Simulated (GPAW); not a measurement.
## Ti K ELNES/XANES of Ti on a Si site (antisite) in TiSi2 from DFT

Aim: near-edge spectra at the defect, next to it and farther off in Ti on a Si site (antisite) in TiSi2.

Program: GPAW 26.7.0. Level of theory: X-ray absorption from dipole matrix elements to empty bands, plane-wave PAW PBE. Results are calculated unless marked as measured.

## 1. The starting structure

The cell holds 24 atoms: 9 Ti and 15 Si. Its edges and angles: a = 7.130 Å, b = 7.843 Å, c = 7.909 Å, α = 90.2°, β = 116.8°, γ = 63.0°. It derives from TiSi2. Ti on a Si site (antisite), neutral, in a 24-site supercell of TiSi2.

## 2. Relaxation

Bond lengths around the absorber set the edge shape, so the atoms are relaxed before any spectrum.

File relax.py:

```python
import numpy as np
from ase import Atoms
from ase.parallel import parprint, paropen
from gpaw import GPAW, PW, FermiDirac, Mixer, MixerDif, setup_paths
from ase.optimize import BFGS

atoms = Atoms('Ti9Si15',
    cell=[[0, 0, 7.13034794],
     [1.76510502, -6.75928154, 3.56517397],
     [7.0604201, 0, -3.56517397]],
    scaled_positions=[[0.7461024, 0.2062362, 0.448441],
     [0.2439632, 0.2076383, 0.4488178],
     [0.9969301, 0.2064985, 0.9482883],
     [0.4961024, 0.2062362, 0.948441],
     [0.99915, 0.7963892, 0.0476447],
     [0.5075762, 0.7904427, 0.0466637],
     [0.2538976, 0.7937638, 0.551559],
     [0.7538976, 0.7937638, 0.551559],
     [0.936979, 0.5022019, 0.1239496],
     [0.4371065, 0.5006296, 0.1248426],
     [0.1871065, 0.5006296, 0.6248426],
     [0.6871065, 0.5006296, 0.6248426],
     [0.8117599, 0.5034465, 0.3753272],
     [0.3100744, 0.4996507, 0.3727272],
     [0.0590942, 0.5010267, 0.8762013],
     [0.5663498, 0.4987396, 0.8760172],
     [0.3228143, 0.8834971, 0.2791257],
     [0.8175162, 0.8879505, 0.2749704],
     [0.572798, 0.8855098, 0.7743651],
     [0.0728143, 0.8834971, 0.7791257],
     [0.4280076, 0.1145808, 0.2232923],
     [0.9190745, 0.1238244, 0.2162124],
     [0.6771857, 0.1165029, 0.7208743],
     [0.1771857, 0.1165029, 0.7208743]],
    pbc=True)
atoms.calc = GPAW(legacy_gpaw=True, mode=PW(400, force_complex_dtype=True), xc='PBE', setups={},
    kpts={'size': (3, 3, 3), 'gamma': True}, occupations=FermiDirac(0.08),
    charge=0, mixer=Mixer(0.1, 5, 50), maxiter=150,
    convergence={'density': 0.0001, 'eigenstates': 1e-6}, txt='relax.txt')
steps = []
opt = BFGS(atoms, logfile='-')
opt.attach(lambda: steps.append([atoms.get_potential_energy(), float(np.linalg.norm(atoms.get_forces(), axis=1).max())]))
done = opt.run(fmax=0.06, steps=35)
out = dict(done=bool(done), steps=steps, frac=atoms.get_scaled_positions().tolist())
import json
with paropen('out.json', 'w') as f:
    json.dump(out, f)
```

Run with:

```console
$ OMP_NUM_THREADS=1 mpirun -n 4 gpaw python relax.py
```

Numbers of over 12 decimals in the logs are rounded to 6 here.

What it wrote:

```text
Input parameters:
  convergence: {density: 0.0001,
                eigenstates: 1e-06}
  kpts: {gamma: True,
         size: (3, 3, 3)}
  maxiter: 150
  mixer: {backend: pulay,
          beta: 0.1,
          method: separate,
          nmaxold: 5,
          weight: 50}
  mode: {ecut: 400.0,
         force_complex_dtype: True,
         name: pw}
  occupations: {fixmagmom: False,
                name: fermi-dirac,
[...]
22 Si   -0.00261    0.01601   -0.00676
 23 Si   -0.01625    0.01299   -0.00734
Step     Time          Energy          fmax
BFGS:    0 23:23:42     -152.365144        1.376685
BFGS:    1 23:24:42     -152.495676        1.112044
BFGS:    2 23:25:59     -152.733547        0.391053
BFGS:    3 23:26:43     -152.742684        0.344589
[...]
BFGS:   10 23:31:54     -152.781609        0.068876
BFGS:   11 23:32:39     -152.782331        0.059797
[key lines of the parts left out:]
Converged after 8 iterations.
Dipole moment: (-0.861396, -0.574271, 0.346326) |e|*Ang
Free energy:   -152.782331
Fermi level: 10.08885
```

Run time: 11 min. Hardware: 4 MPI ranks of Arm Neoverse V2, shared host; peak memory 0.45 GiB.

In 11 steps the energy fell by 416 meV (energies extrapolated to zero smearing) and the largest force to 0.060 eV/Å. Atom 19 (Si; the text counts from 1, the script from 0) is among those that moved most, by 0.14 Å.

## 3. The field without a hole

A plain self-consistent run shows whether there is a gap, which decides the set-up of the core-hole run.

File scf.py:

```python
import numpy as np
from ase import Atoms
from ase.parallel import parprint, paropen
from gpaw import GPAW, PW, FermiDirac, Mixer, MixerDif, setup_paths
from gpaw.test import gen
setup_paths.insert(0, '.')
gen('Ti', name='nch1s', xcname='PBE', corehole=(1, 0, 0), write_xml=True)
from gpaw.mpi import world
world.barrier()

atoms = Atoms('Ti9Si15',
    cell=[[0, 0, 7.13034794],
     [1.76510502, -6.75928154, 3.56517397],
     [7.0604201, 0, -3.56517397]],
    scaled_positions=[[0.7477784, 0.2060385, 0.4516138],
     [0.2518752, 0.2037601, 0.4574982],
     [0.9959188, 0.1979485, 0.9396733],
     [0.4950895, 0.2052777, 0.9454542],
     [0.0096639, 0.799635, 0.0519437],
     [0.4925564, 0.799562, 0.0516765],
     [0.2494087, 0.7990567, 0.548081],
     [0.7498027, 0.7988581, 0.5481622],
     [0.9350284, 0.5024429, 0.1223256],
     [0.4398197, 0.4967094, 0.1264581],
     [0.1835269, 0.5047819, 0.6216921],
     [0.6856435, 0.5031232, 0.6245542],
     [0.8108605, 0.4991826, 0.377315],
     [0.3174593, 0.4994073, 0.3775359],
     [0.0649049, 0.4990007, 0.8703126],
     [0.5564791, 0.4992627, 0.8703155],
     [0.3237904, 0.8847725, 0.2821855],
     [0.8227861, 0.8774233, 0.2728778],
     [0.5854176, 0.8684913, 0.7893164],
     [0.0707181, 0.8840312, 0.7751811],
     [0.4169424, 0.1302608, 0.2164885],
     [0.9195681, 0.1300235, 0.2168445],
     [0.6738447, 0.1154435, 0.7207697],
     [0.1817399, 0.1155003, 0.7208955]],
    pbc=True)
atoms.calc = calc = GPAW(legacy_gpaw=True, mode=PW(400, force_complex_dtype=True), xc='PBE', setups={8: 'nch1s'},
    kpts={'size': (3, 2, 2), 'gamma': True}, occupations=FermiDirac(0.05),
    charge=0, mixer=Mixer(0.1, 5, 50), maxiter=150,
    convergence={'density': 0.0001, 'eigenstates': 1e-6}, txt='scf.txt')
energy = atoms.get_potential_energy() + calc.get_reference_energy()
ef = calc.get_fermi_level()
out = dict(energy=energy, fermi=ef, forces=atoms.get_forces().tolist())
parprint(f'all-electron energy {energy:.4f} eV, Fermi level {ef:.4f} eV')
ev = np.array([[calc.get_eigenvalues(k, s) for k in range(len(calc.get_ibz_k_points()))] for s in range(calc.get_number_of_spins())])
out['homo'], out['lumo'], out['counts'] = ev[ev < ef].max(), ev[ev > ef].min(), sorted(set((ev < ef).sum((0, 2)).tolist()))
out['filled'] = (ev[:, 0] < ef).sum(1).tolist()
import json
with paropen('out.json', 'w') as f:
    json.dump(out, f)
```

Run with:

```console
$ OMP_NUM_THREADS=1 mpirun -n 4 gpaw python scf.py
```

What it wrote:

```text
Input parameters:
  convergence: {density: 0.0001,
                eigenstates: 1e-06}
  kpts: {gamma: True,
         size: (3, 2, 2)}
  maxiter: 150
  mixer: {backend: pulay,
          beta: 0.1,
          method: separate,
          nmaxold: 5,
          weight: 50}
  mode: {ecut: 400.0,
         force_complex_dtype: True,
         name: pw}
  occupations: {fixmagmom: False,
                name: fermi-dirac,
                width: 0.05}
  setups: {8: nch1s}
  xc: PBE

Initialize ...

[... PAW data sets ...]

Reference energy: -327311.292756  # eV

Spin-paired calculation

[... convergence settings ...]
Symmetries present (total): 1
  [... symmetry matrices ...]

12 k-points: 3 x 2 x 2 Monkhorst-Pack grid + [0.000000,1/4,1/4]
8 k-points in the irreducible part of the Brillouin zone
       k-points in crystal coordinates                weights
   0:     0.00000000    0.00000000    0.00000000          1/12
   1:     0.00000000    0.00000000    0.50000000          1/12
   2:     0.00000000    0.50000000    0.00000000          1/12
   3:     0.00000000    0.50000000    0.50000000          1/12
   4:     0.33333333    0.00000000    0.00000000          2/12
   5:     0.33333333    0.00000000    0.50000000          2/12
   6:     0.33333333    0.50000000    0.00000000          2/12
   7:     0.33333333    0.50000000    0.50000000          2/12

Wave functions: Plane wave expansion
  Cutoff energy: 400.000 eV
  Number of coefficients (min, max): 6165, 6192
  Pulay-stress correction: 0.000000 eV/Ang^3 (de/decut=0.000000)
  Using FFTW library
  Wavefunction extrapolation:
    Improved wavefunction reuse through dual PAW basis

Occupation numbers: Fermi-Dirac:
  width: 0.0500  # eV

Eigensolver
   Davidson(niter=2)

Densities:
  Coarse grid: 35*40*40 grid
  Fine grid: 70*80*80 grid
  Total Charge: 0.000000

Density mixing:
  Method: separate
  Backend: pulay
  Linear mixing parameter: 0.1
  old densities: 5
  Width of damping distribution: 1.1
  Damping of long wavelength oscillations: 50

[... Hamiltonian set-up ...]
Number of atoms: 24
Number of atomic orbitals: 177
Number of bands in calculation: 105
Number of valence electrons: 168
Bands to converge: occupied

... initialized

Initializing position-dependent things.

Density initialized from atomic densities
Creating initial wave functions:
  105 bands from LCAO basis set

         Ti
           Si
           Si
             Si
        Ti     TTi     Ti
         Si       Sii
           Si
            Sii     SiSi
        Ti     TTi     Ti
                  Si
                   Si
                    Si
                      Si

Atomic positions and initial magnetic moments

Positions:
   0 Ti     3.552263   -1.392672    4.456402    ( 0.0000,  0.0000,  0.0000)
   1 Ti     3.589787   -1.377272    0.891337    ( 0.0000,  0.0000,  0.0000)
   2 Ti     6.983888   -1.337990    4.456870    ( 0.0000,  0.0000,  0.0000)
   3 Ti     7.037641   -1.387530    0.891302    ( 0.0000,  0.0000,  0.0000)
   4 Ti     1.778184   -5.404958    2.734557    ( 0.0000,  0.0000,  0.0000)
   5 Ti     1.776169   -5.404465    6.178440    ( 0.0000,  0.0000,  0.0000)
   6 Ti     5.280101   -5.401049    2.673143    ( 0.0000,  0.0000,  0.0000)
[...]
21 Si     1.760518   -0.878865    6.247309    ( 0.0000,  0.0000,  0.0000)
  22 Si     5.292707   -0.780315    2.646654    ( 0.0000,  0.0000,  0.0000)
  23 Si     5.293695   -0.780699   -0.862470    ( 0.0000,  0.0000,  0.0000)

Unit cell:
           periodic     x           y           z      points  spacing
  1. axis:    yes    0.000000    0.000000    7.130348    35     0.1567
  2. axis:    yes    1.765105   -6.759282    3.565174    40     0.1690
  3. axis:    yes    7.060420    0.000000   -3.565174    40     0.1708

  Lengths:   7.130348   7.843083   7.909488
  Angles:   90.229131 116.791589  62.963190

Effective grid spacing dv^(1/3) = 0.1825

iter:   1  -152.971550
iter:   2  -153.224089   -0.77  -1.25
iter:   3  -152.780927   -1.64  -1.28
iter:   4  -153.035550   -1.01  -1.39
iter:   5  -153.076353   -1.79  -1.80
iter:   6  -155.285287   -0.88  -1.78
iter:   7  -155.462162   -1.49  -1.59
iter:   8  -154.957974   -2.53  -1.54
[...]
iter:  13  -152.628075   -0.89  -1.82
iter:  14  -152.743275   -1.50  -2.62
iter:  15  -152.704066   -2.35  -2.37
iter:  16  -152.702032c  -3.33  -2.79
iter:  17  -152.699727c  -2.60  -2.79
iter:  18  -152.696232c  -3.47  -2.95
iter:  19  -152.695722c  -4.55  -3.22
iter:  20  -152.695420c  -4.23  -3.34
iter:  21  -152.695488c  -4.50  -3.69
iter:  22  -152.695551c  -4.49  -3.69
iter:  23  -152.695417c  -5.52  -3.68
iter:  24  -152.695455c  -4.86  -4.07c
iter:  25  -152.695425c  -5.46  -3.93
iter:  26  -152.695421c  -6.55c -4.28c

Converged after 26 iterations.

Dipole moment: (-0.850357, -0.564597, 0.314467) |e|*Ang

Energy contributions relative to reference atoms: (reference = -327311.292756)

Kinetic:       +178.554171
Potential:     -142.432414
External:        +0.000000
XC:            -188.982667
Entropy (-ST):   -0.087898
Local:           +0.209437
SIC:             +0.000000
--------------------------
Free energy:   -152.739370
Extrapolated:  -152.695421

Showing only first 2 kpts
 Kpt  Band  Eigenvalues  Occupancy
  0    82      9.63309    1.99985
  0    83      9.93393    1.94056
  0    84     10.31268    0.03294
  0    85     10.37373    0.00983

  1    82      9.59890    1.99992
  1    83      9.91271    1.96071
  1    84     10.19041    0.32383
  1    85     10.32088    0.02803

Fermi level: 10.10821

Gap: 0.041 eV
Transition (v -> c):
  (s=0, k=4, n=83, [0.33, 0.00, 0.00]) -> (s=0, k=6, n=84, [0.33, 0.50, 0.00])
Direct/indirect transitions are different
Direct gap: 0.070 eV
Transition at: (s=0, k=3, n=83, [0.00, 0.50, 0.50])

Forces in eV/Ang:
  0 Ti    0.06244    0.08320    0.04899
  1 Ti    0.03381   -0.02056   -0.00294
  2 Ti    0.05130   -0.00335   -0.02413
  3 Ti    0.00187    0.09184    0.03139
  4 Ti   -0.09723    0.00574   -0.09061
  5 Ti   -0.05969    0.02362    0.05126
  6 Ti   -0.04040   -0.04476   -0.04838
[...]
21 Si    0.01295   -0.04033   -0.02901
 22 Si    0.00170   -0.01221   -0.01285
 23 Si   -0.03563   -0.02255   -0.04547
Scalar-relativistic atomic PBE calculation for Ti (Titanium, Z=22)
Core hole in 1s state (1s occupation: 2.0)
600 radial gridpoints.
|------------------------------------------------|
|------------------------------------------------|
[... the atom generator's iteration count ...]

Energy contributions:
-------------------------
Kinetic:     +860.511654
XC:           -41.917692
Potential:  -1672.060769
-------------------------
Total:       -853.466807

state      eigenvalue         ekin         rmax
-----------------------------------------------
1s^2.0 :  -178.884102   236.117456        0.046
2s^2.0 :   -19.728922    40.906723        0.269
2p^6.0 :   -16.326572    39.665249        0.220
3s^2.0 :    -2.301366     8.380954        0.869
3p^6.0 :    -1.428160     7.112963        0.902
3d^2.0 :    -0.156485     3.683416        0.981
4s^2.0 :    -0.164137     0.832643        2.921
4p^0.0 :    -0.053893     0.437167        3.813
-----------------------------------------------
(units: Bohr and Hartree)

Generating PAW setup
Kinetic energy of the core from tauc = 796.397006
Cutoffs:
rc(s)=2.400
rc(p)=2.000
rc(d)=2.000
rc(vbar)=1.800
rc(comp)=2.300
rc(nct)=2.400

Kinetic energy of the core states: 792.039849
Charge: 0.0
Core electrons: 10.0
Valence electrons: 12.0
Pseudo-core charge: 0.000001
Shape function alpha=1.890
Pseudo-electron charge 6.356241
state    eigenvalue         norm
--------------------------------
3s(2) :    -2.301366     0.296262
4s(2) :    -0.164137     0.992018
3p(6) :    -1.428160     0.433832
4p(0) :    -0.053893     0.982293
3d(2) :    -0.156485     0.588344
*d    :     0.843515
--------------------------------

Diagonalizing with gridspacing h=0.050

state   all-electron     PAW
-------------------------------
3s:      -2.301366    -2.301666
3p:      -1.428160    -1.428851
3d:      -0.156485    -0.156983
*f:                    0.063889
-------------------------------
all-electron energy -327463.9882 eV, Fermi level 10.1082 eV
```

Elapsed: 86 s, on 4 MPI ranks; peak memory 0.41 GiB.

The mesh shows a gap of only 0.04 eV, so the system is treated as a metal and the core electron is put at the Fermi level (neutral cell).

## 4. Reference energy of the cell

The photon energy needs a difference of total energies, so the cell and mesh of the coming hole run are first run without a hole.

Edit scf.py of step 3 so:

```diff
@@ -40,3 +40,3 @@
 atoms.calc = calc = GPAW(legacy_gpaw=True, mode=PW(400, force_complex_dtype=True), xc='PBE', setups={8: 'nch1s'},
-    kpts={'size': (3, 2, 2), 'gamma': True}, occupations=FermiDirac(0.05),
+    kpts={'size': (3, 2, 2), 'gamma': True}, occupations=FermiDirac(0.1),
     charge=0, mixer=Mixer(0.1, 5, 50), maxiter=150,
```

What it wrote:

```text
Input parameters:
  convergence: {density: 0.0001,
                eigenstates: 1e-06}
  kpts: {gamma: True,
         size: (3, 2, 2)}
  maxiter: 150
  mixer: {backend: pulay,
          beta: 0.1,
          method: separate,
          nmaxold: 5,
          weight: 50}
  mode: {ecut: 400.0,
         force_complex_dtype: True,
         name: pw}
  occupations: {fixmagmom: False,
                name: fermi-dirac,
[...]
4s(2) :    -0.164137     0.992018
3p(6) :    -1.428160     0.433832
4p(0) :    -0.053893     0.982293
3d(2) :    -0.156485     0.588344
*d    :     0.843515
--------------------------------

Diagonalizing with gridspacing h=0.050

state   all-electron     PAW
-------------------------------
3s:      -2.301366    -2.301666
3p:      -1.428160    -1.428851
3d:      -0.156485    -0.156983
*f:                    0.063889
-------------------------------
all-electron energy -327463.9921 eV, Fermi level 10.0972 eV
[key lines of the parts left out:]
Converged after 30 iterations.
Dipole moment: (-0.854650, -0.564490, 0.313554) |e|*Ang
Free energy:   -152.867567
Fermi level: 10.09721
```

Wall time 96 s (4 MPI ranks); peak memory 0.41 GiB.

Reference energy: -327463.992 eV with the cores included.

(Continued in part 2 of 3.)

[Banner, clock and machine lines of the logs are left out without a mark of their own.]

[Logs are printed without paths, hosts, clocks, repeated set-up lines and the standing remarks that a program may print on its own settings, such as how far it seeks lower states.]

[Hosts, paths, dates, database ids (printed as entryN), source tags and the programs' standing remarks are cut or masked in the printed files.]

[Lists of maxima count a maximum above −3 eV only where it reaches 4 % of the highest in the window and stands out from its surroundings by 2 % of it (1.5 % where it reaches 55 %); shoulders and weaker maxima are passed over, and of the rest the first, up to two pre-edge ones and the few strongest are named.]
